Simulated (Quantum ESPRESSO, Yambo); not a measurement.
BaTiO3 (P4mm), treated twice.

The database entry behind the starting cell differs from later determinations by our own check (c/a about 0.6 % short), so it need not match the best structure at ambient conditions.

```xyz
5
Lattice="3.9998 0.0000 0.0000 0.0000 3.9998 0.0000 0.0000 0.0000 4.0180" Properties=species:S:1:pos:R:3 pbc="T T T"
Ba    0.0000    0.0000    0.0029
Ti    1.9999    1.9999    1.9513
O     1.9999    1.9999    0.1018
O     1.9999    0.0000    2.0719
O     0.0000    1.9999    2.0719
```

Geometry: measured (diffraction); atoms relaxed with PBE. The runs that relaxed it are not among those shown. Spin-orbit coupling is left out unless a run names it.

The first (Yambo, G0W0 on PBE, norm-conserving files, 4×4×4 mesh, 87 bands, screening to 95.2 eV, Godby-Needs plasmon pole) moved the gap on the mesh from 1.84 eV to 3.34 eV.

Question: What gap does the second give (Yambo, evGW on PBE, norm-conserving files, 4×4×4 mesh, 87 bands, screening to 95.2 eV, Godby-Needs plasmon pole, carried to self-consistency)?

4.41 eV, that is +1.08 eV from the first. Updating W too weakens the screening and widens the gap further.

The 4×4×4 mesh is coarse for this cell, which bears on the long-range parts of exchange and screening.

The many-body steps are scalar-relativistic: spin-orbit coupling is not in them.

Wall times in the study that this comes from, which may hold more runs than are used here (PBE, BaTiO3, 5 atoms, cutoff 76 Ry), all on 4 MPI ranks of Arm Neoverse V1, shared host:

| program | run | k-mesh | bands | runs | wall time |
| --- | --- | --- | --- | --- | --- |
| Quantum ESPRESSO's pw.x | SCF | 6×6×6 | – | 1 | 28 s |
| Quantum ESPRESSO's pw.x | states at fixed density | 4×4×4 | 87 | 1 | 16 s |

Each time is that of one step. Some steps read the files of earlier runs, which need not all be listed here.

[Paths, hosts, dates, memory and timing lines, banners, echoed tables and standing remarks are left out of the program output.]

[Logs are printed without paths, hosts, clocks, repeated set-up lines and the standing remarks that a program may print on its own settings, such as how far it seeks lower states.]

[Runs of the session that timed out or met a known fault of the program may be left out.]

[Hosts, paths, dates, database ids (printed as entryN), source tags and the programs' standing remarks are cut or masked in the printed files.]

[This study's Quantum ESPRESSO runs used version 7.5.]
